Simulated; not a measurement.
## AlCuCl4 (P-42c):V_Cu, thermodynamic levels from a 48-atom cell

Charge states of V_Cu in AlCuCl4 (P-42c), set against the band edges. Model: a cell of 48 host atoms with 1 Cu taken out.

Main program and level: unnamed code; place-levels on PBEsol runs: charge-transition levels and formation energies with image-charge correction and potential alignment at the atomic sites.

Most raw output is cut from this account.

## Step 1: Set-up

The cell holds 47 atoms: 8 Al, 7 Cu and 32 Cl. Its edges and angles: a = 12.498 Å, b = 12.498 Å, c = 12.498 Å, α = 128.7°, β = 128.7°, γ = 75.6°. It derives from AlCuCl4 (space group P-42c). Nearest the centre at fractional (0.250, 0.750, 0.500): Cl25 at 2.29 Å, Cl45 at 2.29 Å, Cl33 at 2.29 Å, Cl29 at 2.29 Å, Al2 at 3.66 Å, Al6 at 3.66 Å, Al4 at 3.66 Å, Al5 at 3.66 Å.

Known beforehand: the electronic dielectric constant, (3.12, 3.12, 3.28), and the static one, (4.27, 4.27, 5.45), computed on the host (DFPT, PBEsol).

The cell's shortest repeat is 10.8 Å.

## Step 2: Charge states

A transition level is the Fermi level at which two charge states cost the same, so each charge needs its own total energy, at its own relaxed structure.

Each atom starts 0.08 Å or so off its site in a random direction: a symmetric start keeps its symmetry, and would miss off-centre moves and Jahn–Teller distortions. Forces are taken at the zone centre alone. The cell holds 1 electron more than the neutral one, with a uniform background that keeps it neutral on the whole.

One state's input; the others differ in charge, spin, start and seed, and in occupations where the table says so.

The input, qm1.relax/input.yaml:

```yaml
crystal:
  lattice:
    - [-5.41419251, 5.41419251, 9.87823215]
    - [5.41419251, -5.41419251, 9.87823215]
    - [5.41419251, 5.41419251, -9.87823215]
  atoms:
    - { symbol: Al, position: [0.375, 0.125, 0.25] }
    - { symbol: Al, position: [0.375, 0.625, 0.75] }
    - { symbol: Al, position: [0.875, 0.125, 0.75] }
[... 1 atom line left out ...]
    - { symbol: Al, position: [0.375, 0.125, 0.75] }
    - { symbol: Al, position: [0.375, 0.625, 0.25] }
    - { symbol: Al, position: [0.875, 0.125, 0.25] }
[... 11 atom lines left out ...]
    - { symbol: Cl, position: [0.55372254, 0.07143163, 0.75116377] }
[... 2 atom lines left out ...]
    - { symbol: Cl, position: [0.32026786, 0.80255876, 0.24883623] }
[... 2 atom lines left out ...]
    - { symbol: Cl, position: [0.32143163, 0.30372254, 0.25116377] }
    - { symbol: Cl, position: [0.32143163, 0.80372254, 0.75116377] }
[... 1 atom line left out ...]
    - { symbol: Cl, position: [0.82143163, 0.80372254, 0.25116377] }
    - { symbol: Cl, position: [0.19627746, 0.44744124, 0.0177091] }
    - { symbol: Cl, position: [0.19627746, 0.94744124, 0.5177091] }
[... 1 atom line left out ...]
    - { symbol: Cl, position: [0.69627746, 0.94744124, 0.0177091] }
    - { symbol: Cl, position: [0.42973214, 0.17856837, 0.9822909] }
    - { symbol: Cl, position: [0.42973214, 0.67856837, 0.4822909] }
[... 1 atom line left out ...]
    - { symbol: Cl, position: [0.92973214, 0.67856837, 0.9822909] }
[... 3 atom lines left out ...]
    - { symbol: Cl, position: [0.92856837, 0.67973214, 0.4822909] }
    - { symbol: Cl, position: [0.19744124, 0.44627746, 0.5177091] }
[... 3 atom lines left out ...]
    - { symbol: Cl, position: [0.05255876, 0.07026786, 0.74883623] }
    - { symbol: Cl, position: [0.05255876, 0.57026786, 0.24883623] }
[... 1 atom line left out ...]
    - { symbol: Cl, position: [0.55255876, 0.57026786, 0.74883623] }
  supercell: [1, 1, 1]
  defects: [{ vacancy: 13 }]
total_charge: -1
basis:
  ecutwfc: 420
  xc_grid: 2
hamiltonian:
  xc: pbesol
kpoints:
  mp_grid: { grid: [1, 1, 1] }
scf:
  occupations: { method: fixed }
  max_iter: 100
output:
  forces: true
  charged_corrections: { epsilon: [3.12, 3.12, 3.28], static_epsilon: [4.27, 4.27, 5.45] }
relax:
  f_tol: 0.03
  max_steps: 80
  random_displacement: { amplitude: 0.08, seed: 4621 }
checkpoint:
  write: "../qm1.relax.run"
  compress: false
  write_wavefunctions: true
  write_every: 100000
```

Run with:

```
> dft run input.yaml --threads 4 --pin off --max-ram 6594MiB --backend cpu --events-out ev --progress --plain --runs-dir out
```

The run of this state that the levels use, under PBEsol:

The input, qm1.point/input.yaml:

```yaml
crystal:
  checkpoint: "../qm1.relax.run"
  host: checkpoint
total_charge: -1
basis:
  ecutwfc: 420
  xc_grid: 2
hamiltonian:
  xc: pbesol
kpoints:
  mp_grid: { grid: [1, 1, 1] }
scf:
  occupations: { method: fermi_dirac, width: 0.01 }
  max_iter: 100
output:
  forces: true
  eigenvalues: true
  charged_corrections:
    epsilon: [3.12, 3.12, 3.28]
    static_epsilon: [4.27, 4.27, 5.45]
    defect_position: [0.25, 0.75, 0.5]
  eigenstates: { localisation: true }
  populations: true
  band_densities: [{ bands: [v1, v1] }, { bands: [c1, c1] }]
  write_density: true
  write_potential: true
  volumetric_format: npy
  elf: true
checkpoint:
  read: "../qm1.relax.run"
  write: "../qm1.point.run"
  compress: false
  write_wavefunctions: false
  write_every: 100000
```

Relaxations under PBEsol at the zone centre alone; times on 4 threads of Arm Neoverse V2, shared host:

| charge | moment (μB) | occupations | outcome | steps | largest displacement against the far atoms (Å) | time |
| --- | --- | --- | --- | --- | --- | --- |
| −1 | 0 | fixed | converged | 4 | 0.10 | 27 s |
| 0 | 1 | fixed | converged | 5 | 0.10 | 2.3 min |
| +1 | 0 | fixed | not converged | - | - | 42 s |
| +1 | 0 | fermi-dirac | converged | 6 | 0.13 | 68 s |
| +1 | 2 | fixed | not converged | - | - | 1.7 min |
| +1 | 2 | fermi-dirac | converged | 5 | 0.16 | 3.9 min |

Single points under PBEsol at the zone centre alone; times on 4 threads of Arm Neoverse V2, shared host:

| charge | moment (μB) | occupations | outcome | time |
| --- | --- | --- | --- | --- |
| −1 | 0 | fermi-dirac | converged | 6.3 s |
| 0 | 1 | fermi-dirac | converged | 23 s |
| +1 | 0 | fermi-dirac | converged | 7.9 s |
| +1 | 2 | fermi-dirac | converged | 20 s |

Distances (Å) from the ideal centre to the nearest atoms after relaxation with PBEsol:

| charge | moment (μB) | 1. | 2. | 3. | 4. | 5. | 6. |
| --- | --- | --- | --- | --- | --- | --- | --- |
| −1 | 0 | Cl 2.35 | Cl 2.36 | Cl 2.37 | Cl 2.39 | Al 3.62 | Al 3.62 |
| 0 | 1 | Cl 2.36 | Cl 2.36 | Cl 2.38 | Cl 2.38 | Al 3.63 | Al 3.63 |
| +1 | 0 | Cl 2.38 | Cl 2.38 | Cl 2.38 | Cl 2.39 | Al 3.62 | Al 3.62 |
| +1 | 2 | Cl 2.37 | Cl 2.37 | Cl 2.37 | Cl 2.38 | Al 3.61 | Al 3.62 |

## Step 3: Levels against the band edges, PBEsol

A charged cell interacts with its images and the background, and its potential has another zero than the host's. place-levels removes the first by a point-charge model, screened by the static dielectric constant since the ions have relaxed around the charge, and the second by comparing potentials at atoms far from the defect.

The host is a run of the defect-free crystal in the same cutoffs, grids and k-points, so that basis and sampling errors cancel in part in the differences. Chemical potentials are energies per atom of Cu (fcc), run with the same functional and cutoff.

The input, levels.point.yaml:

```yaml
host:
  run: host.point.run
states: [qm1.point.run, q0_M1.point.run, qp1.point.run, qp1_M2.point.run]
geometry_from:
  qm1.point.run: qm1.relax.run
  q0_M1.point.run: q0_M1.relax.run
  qp1.point.run: qp1.relax_smeared.run
  qp1_M2.point.run: qp1_M2.relax_smeared.run
  host.point.run: host.relax.run
chemical_potentials:
  Cu:
    energy: -6588.772634
    dataset: "<sha256 of the dataset>"
```

Run with:

```
> dft place-levels levels.point.yaml -- --threads 4 --pin off --max-ram 6594MiB
```

Elapsed: 0.3 s, on 4 threads of Arm Neoverse V2, shared host.

Under PBEsol the gap is 2.59 eV, (+1/0) 0.00 (with band filling), (0/−1) 0.16 eV.

Levels between the charges placed, in eV above the valence top:

|  | gap (eV) | (+1/0) | (0/−1) |
| --- | --- | --- | --- |
| PBEsol | 2.59 | 0.00 | 0.16 |

Corrections by state:

| charge | moment (μB) | image terms and alignment (eV) | band filling (eV) | ε used | over the lowest of its charge, as the program ranks them, band filling apart (eV) |
| --- | --- | --- | --- | --- | --- |
| +1 | 2.0 | -0.313 | -0.530 | principal values (4.27, 4.27, 5.45) | 0.000 |
| 0 | 1.0 | 0.000 | - | - | 0.000 |
| −1 | 0.0 | 0.637 | - | principal values (4.27, 4.27, 5.45) | 0.000 |
| +1 | 0.0 | -0.323 | - | principal values (4.27, 4.27, 5.45) | 0.062 |

From the program's caveats on the states, each cut to its opening words:

- charge +1 (2 μB), −1, +1: how wide its charge is, is not read beside other atoms or cores, and a band state would take no correction
- charge +1 (2 μB), 0 (1 μB), −1, +1: its only k-point is the zone centre, where a defect's energies can be off by tenths of an eV or more
- charge +1 (2 μB): a band-filling correction moves a carrier to the host's band edge, which changes its energy by -0.530 eV
- charge +1 (2 μB): its alignment with the host at atomic sites is doubtful: the mean over the far sites moves by +0.0803 eV from their farther parts to their nearer, more than [...]
- charge +1 (2 μB), 0 (1 μB): flagged: stability check not made
- charge 0 (1 μB): its alignment with the host at atomic sites is doubtful: the mean over the far sites moves by +0.0832 eV from their farther parts to their nearer, more than [...]
- charge 0 (1 μB): its displacements don't fall off away from the defect: farther atoms stand 0.027 Å off the host's places
- charge −1: its alignment with the host at atomic sites is doubtful: the mean over the far sites moves by +0.0623 eV from their farther parts to their nearer, more than [...]
- charge +1: its alignment with the host at atomic sites is doubtful: the mean over the far sites moves by +0.1146 eV from their farther parts to their nearer, more than [...]
- charge +1: its displacements don't fall off away from the defect: farther atoms stand 0.031 Å off the host's places

Chemical potentials of the elements' reference phases, run alike. Formation energy by charge state (elemental references; gap 2.59 eV):

| charge | at valence top (eV) | at conduction bottom (eV) | correction included (eV) |
| --- | --- | --- | --- |
| +1 | 0.24 | 2.83 | -0.84 |
| 0 | 0.24 | 0.24 | 0.00 |
| −1 | 0.40 | -2.19 | 0.64 |

Fermi level (eV), lowest formation energy (eV) and a bar from the least value:
```
     0.00       0.24 ##############################
     0.24       0.16 #############################
     0.47      -0.07 ##########################
     0.71      -0.31 #######################
     0.94      -0.54 ####################
     1.18      -0.78 #################
     1.41      -1.01 ###############
     1.65      -1.25 ############
     1.88      -1.48 #########
     2.12      -1.72 ######
     2.35      -1.95 ###
     2.59      -2.19
```

## Step 4: Levels against the band edges, LDA

LDA on the same structure is run to see how far the result rests on the functional, though not on the errors that semilocal functionals share.

The input, qm1.lda/input.yaml:

```yaml
crystal:
  checkpoint: "../qm1.relax.run"
  host: checkpoint
total_charge: -1
basis:
  ecutwfc: 420
  xc_grid: 2
hamiltonian:
  xc: lda
kpoints:
  mp_grid: { grid: [1, 1, 1] }
scf:
  occupations: { method: fermi_dirac, width: 0.01 }
  max_iter: 100
output:
  forces: true
  eigenvalues: true
  charged_corrections:
    epsilon: [3.12, 3.12, 3.28]
    static_epsilon: [4.27, 4.27, 5.45]
    defect_position: [0.25, 0.75, 0.5]
checkpoint:
  write: "../qm1.lda.run"
  compress: false
  write_wavefunctions: false
  write_every: 100000
```

The job ended after 10 s (4 threads; peak memory 1.2 GiB; 38 s of CPU time).

The input, levels.lda.yaml:

```yaml
host:
  run: host.lda.run
states: [qm1.lda.run, q0_M1.lda.run, qp1.lda.run, qp1_M2.lda.run]
geometry_from:
  qm1.lda.run: qm1.relax.run
  q0_M1.lda.run: q0_M1.relax.run
  qp1.lda.run: qp1.relax_smeared.run
  qp1_M2.lda.run: qp1_M2.relax_smeared.run
  host.lda.run: host.relax.run
chemical_potentials:
  Cu:
    energy: -6555.720749
    dataset: "<sha256 of the dataset>"
```

Run with:

```
> dft place-levels levels.lda.yaml -- --threads 4 --pin off --max-ram 6594MiB
```

Run time: 0.29 s. Hardware: 4 threads.

Under LDA the gap is 2.51 eV, (+1/0) 0.00 (with band filling), (0/−1) 0.14 eV; the stage before (PBEsol) gave a gap of 2.59 eV and levels within 0.02 eV of these.

## Step 5: Another choice

The levels are placed again with one choice changed, to see how much they rest on it.

levels.try0.yaml is levels.point.yaml with these lines changed:

```diff
+epsilon: 500.0
+static_epsilon: 500.0
```

Run with:

```
> dft place-levels levels.try0.yaml -- --threads 4 --pin off --max-ram 6594MiB
```

The job ended after 0.29 s (4 threads of Arm Neoverse V2, shared host).

The change: a very large dielectric constant, which removes the point-charge term and changes the alignment.

Levels in eV above the valence top; the changed ones are not the defect's:

|  | gap (eV) | (+1/0) | (0/−1) |
| --- | --- | --- | --- |
| changed | 2.59 | 0.00 | 0.00 |
| as set up | 2.59 | 0.00 | 0.16 |

The largest shift is 0.16 eV, band-filling terms included.

## Step 6: Side by side

Levels between neighbouring charges, in eV above each run's own valence top:

|  | gap (eV) | (+1/0) | (0/−1) | CPU time a state at this stage (restarts are quicker than cold starts) |
| --- | --- | --- | --- | --- |
| PBEsol, zone centre alone | 2.59 | 0.00 | 0.16 | 55 s |
| LDA on PBEsol structures, zone centre alone | 2.51 | 0.00 | 0.14 | 1.9 min |

## Step 7: Summary of results

| Property | Result |
| --- | --- |
| gap of the host | 2.59 eV (PBEsol) |
| level (plus 1/0) | 0.00 eV above the valence top (-0.53 eV above the valence top without the band-filling term) |
| level (0/minus 1) | 0.16 eV above the valence top |
| lowest of the charges placed, just above the valence top (0.02 eV) | 0 |
| lowest of the charges placed, just below the conduction bottom (0.02 eV) | −1 |
| lowest formation energy at mid-gap of the charges run, elemental references | -0.90 eV |

What this shows: Of the charges placed (−1, 0 and +1), the lowest changes at 0.16 eV (0/−1) above the valence top, in a gap of 2.59 eV. (0/−1) lies nearer to a band edge than the share of the finite-size correction in it (0.64 eV), and that correction holds for a localised charge alone. Charges below −1 were not placed, so these runs say nothing of levels that involve them. States placed: +1 at 2 μB and 0 μB; 0 at 1 μB; −1 at 0 μB. Other spin states or structures, where not listed, weren't placed. The program finds carriers beyond a band edge of the host and adds a band-filling term at charge +1 (-0.53 eV); steps to such a charge show no bound level, and a defect level inside a band would be read the same way. The host's edges are those of its k-mesh, which holds the zone centre of the supercell; an edge off that mesh would narrow the gap. The program doubts the alignment of potentials for at least one state, a sign that the cell is small. Keep in mind: sampling at the zone centre alone can move energies of charged and open-shell states by tenths of an eV or more in cells of this size; PBEsol makes the gap too small and tends to spread out bound carriers; where a gas molecule sets a chemical potential or the host's formation energy, its binding is uncorrected.

[Logs are printed without paths, hosts, clocks, repeated set-up lines and the standing remarks that a program may print on its own settings, such as how far it seeks lower states.]

[Hosts, paths, dates, database ids (printed as entryN), source tags and the programs' standing remarks are cut or masked in the printed files.]

[Where a table of states has a column of steps, it counts the stored structures, which are thinned; the runs took as many ionic steps or more.]

[A defect's name tells the site on which it was built; relaxed atoms can leave that site.]

[For some hosts the program warned that the k-mesh of the response run may be too coarse for force constants and the static dielectric constant; such warnings are not shown here.]
